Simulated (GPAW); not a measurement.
All by GPAW, LDA, RPA, without spin-orbit coupling, without spin polarisation; meshes and broadenings differ.

**Question.** Order these by electronic dielectric constant ε∞ (mean of the axes), highest first.
A. AlN (P6_3mc), 10.5 Å³ an atom
B. SiC (F-43m), 10.3 Å³ an atom
C. GaN (F-43m), 11.4 Å³ an atom
D. NaH (Fm-3m), 14.5 Å³ an atom

**Answer.** B (6.82), C (5.89), A (4.42), D (3.07).

For reference: GaN, ε∞ = 5.89 along the first axis, strongest peak along the first axis at 7.10 eV; AlN, ε∞ = 4.35 along the first axis, strongest peak along the first axis at 7.80 eV; SiC, ε∞ = 6.82 along the first axis, strongest peak along the first axis at 6.74 eV; NaH, ε∞ = 3.07 along the first axis, strongest peak along the first axis at 5.17 eV.

Measured cost of this study's runs, whether or not they are used above (GPAW, LDA, cutoff 500 eV), on shared hosts:

| run | formula | atoms | k-mesh | local-field cutoff | hardware | runs | wall time |
| --- | --- | --- | --- | --- | --- | --- | --- |
| states at fixed density | GaN | 2 | 13×13×13 | – | 1 thread of Arm Neoverse V1 | 1 | 30 s |
| dielectric function | GaN | 2 | 13×13×13 | 50 eV | 1 thread of Arm Neoverse V1 | 1 | 4.8 s |
| states at fixed density | AlN | 4 | 12×12×6 | – | 1 thread of Arm Neoverse V2 | 5 | 54 to 79 s each |
| dielectric function | AlN | 4 | 12×12×6 | 50 eV | 1 thread of Arm Neoverse V2 | 1 | 9.6 s |
| SCF | AlN | 4 | 9×9×5 | – | 1 thread of Arm Neoverse V2 | 4 | 8.6 to 13 s each |
| SCF | SiC | 2 | 9×9×9 | – | 1 thread of Arm Neoverse V1 | 1 | 4 s |
| states at fixed density | SiC | 2 | 14×14×14 | – | 1 thread of Arm Neoverse V1 | 1 | 21 s |
| dielectric function | SiC | 2 | 14×14×14 | 50 eV | 1 thread of Arm Neoverse V1 | 1 | 3.9 s |
| SCF | NaH | 2 | 8×8×8 | – | 1 thread of Arm Neoverse V1 | 1 | 4.2 s |
| states at fixed density | NaH | 2 | 14×14×14 | – | 1 thread of Arm Neoverse V1 | 1 | 32 s |
| dielectric function | NaH | 2 | 14×14×14 | 30 eV | 1 thread of Arm Neoverse V1 | 1 | 5.4 s |
| SCF | GaN | 2 | 9×9×9 | – | 1 thread of Arm Neoverse V2 | 1 | 4 s |
| SCF | AlN | 4 | 9×9×5 | – | 1 thread of Arm Neoverse V1 | 1 | 15 s |

Each time is that of one step. Some steps read the files of earlier runs, which need not all be listed here.
